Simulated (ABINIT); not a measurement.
## Aluminum: vibrational entropy S against temperature, fitted and tested on a withheld row

System: Aluminum, 1 Al in the cell, space group Fm-3m. Cell as run: a = 2.815, b = 2.815, c = 2.815 Å, angles 60.0, 60.0, 60.0°, 1 atoms. From the study “Aluminum (Fm-3m): electron-phonon coupling”.

Method: DFT LDA, scalar-relativistic, plane waves, PseudoDojo norm-conserving pseudopotentials (ABINIT 10.8.3). Settings shared by all rows: cutoff 16 Ha, 12×12×12 k-mesh, nonlocal form Legendre, Gaussian occupations, smearing width 0.01 Ha, 4×4×4 q-mesh, DOS mesh 20×20×20. These are harmonic frequencies at zero temperature: anharmonic shifts and linewidths and thermal expansion are left out.

Harmonic thermodynamic functions per atom, summed over the density of states scaled to three modes an atom; melting is ignored.

Computed values, one withheld:

| temperature (K) | vibrational entropy S (J/mol-atom/K) |
| --- | --- |
| 0 | 0.00 |
| 50 | 1.06 |
| 100 | 6.27 |
| 200 | 17.88 |
| 300 | 26.66 |
| 400 | 33.34 |
| 500 | 38.68 |
| 600 | 43.10 |
| 700 | ? |
| 800 | 50.14 |
| 900 | 53.05 |
| 1000 | 55.65 |

Fit the rows given and predict the vibrational entropy S at temperature = 700 K.

**Law.** At high temperature the harmonic entropy is S = 3R [ln(T/θ₀) + 1] + b/T², with kθ₀ the geometric mean of ħω, so S − 3R ln T is a straight line in 1/T² (3R = 24.943 J/(mol K), T in K). Only rows from 300 K up are used. In symbols, S − 3R ln T = c0 + c1 (10⁴/T²), with vibrational entropy S in J/mol-atom/K.

**Fit.** Least squares on 7 rows: the means are 0.0399084 for 10⁴/T² and -116.341 for S − 3R ln T; the sums about the means are Sxx = 0.00797109 and Sxy = 0.0820287. So c1 = Sxy/Sxx = 10.2908 and c0 = -116.341 − c1 × 0.0399084 = -116.752.

```csv
temperature (K),10⁴/T²,S − 3R ln T,computed,fit,computed − fit
300,0.11111,-115.6117,26.66,26.663,-0.003
400,0.0625,-116.1075,33.34,33.339,0.001
500,0.04,-116.3335,38.68,38.673,0.007
600,0.027778,-116.4612,43.10,43.095,0.005
800,0.015625,-116.5969,50.14,50.146,-0.006
900,0.012346,-116.6249,53.05,53.050,0.000
1000,0.01,-116.6529,55.65,55.654,-0.004
```

The intercept is 3R (1 − ln θ₀), so θ₀ = exp(1 − c0/3R) = 293 K, or 204 cm⁻¹.

**Prediction.** At temperature = 700 K, 10⁴/T² = 0.020408, the fit gives S − 3R ln T = -116.5420, so the law predicts 46.864 J/mol-atom/K. The computed value is 46.86 J/mol-atom/K, within one unit of its last digit of the prediction. The row lies between fitted rows, so this is an interpolation.

Measured cost of this study's runs, whether or not they are used above (ABINIT, LDA, Al, 1 atom, k-mesh 12×12×12, cutoff 16 Ha), on shared hosts:

| run | q-mesh | hardware | wall time |
| --- | --- | --- | --- |
| single point | – | 2 MPI ranks of Intel Xeon Platinum 8259CL at 2.50GHz (Skylake/Cascade Lake) | 4.3 s |
| phonons by linear response | 4×4×4 | 2 MPI ranks of Intel Xeon Platinum 8259CL at 2.50GHz (Skylake/Cascade Lake) | 8.2 min |
| phonon density of states | 4×4×4 | 1 thread of Intel Xeon Platinum 8259CL at 2.50GHz (Skylake/Cascade Lake) | 0.97 s |

Each time is that of one step. Some steps read the files of earlier runs, which need not all be listed here.

[Host names and launcher messages were left out of these logs when they were recorded.]

[Logs are printed without paths, hosts, clocks, repeated set-up lines and the standing remarks that a program may print on its own settings, such as how far it seeks lower states.]

[Hosts, paths, dates, database ids (printed as entryN), source tags and the programs' standing remarks are cut or masked in the printed files.]
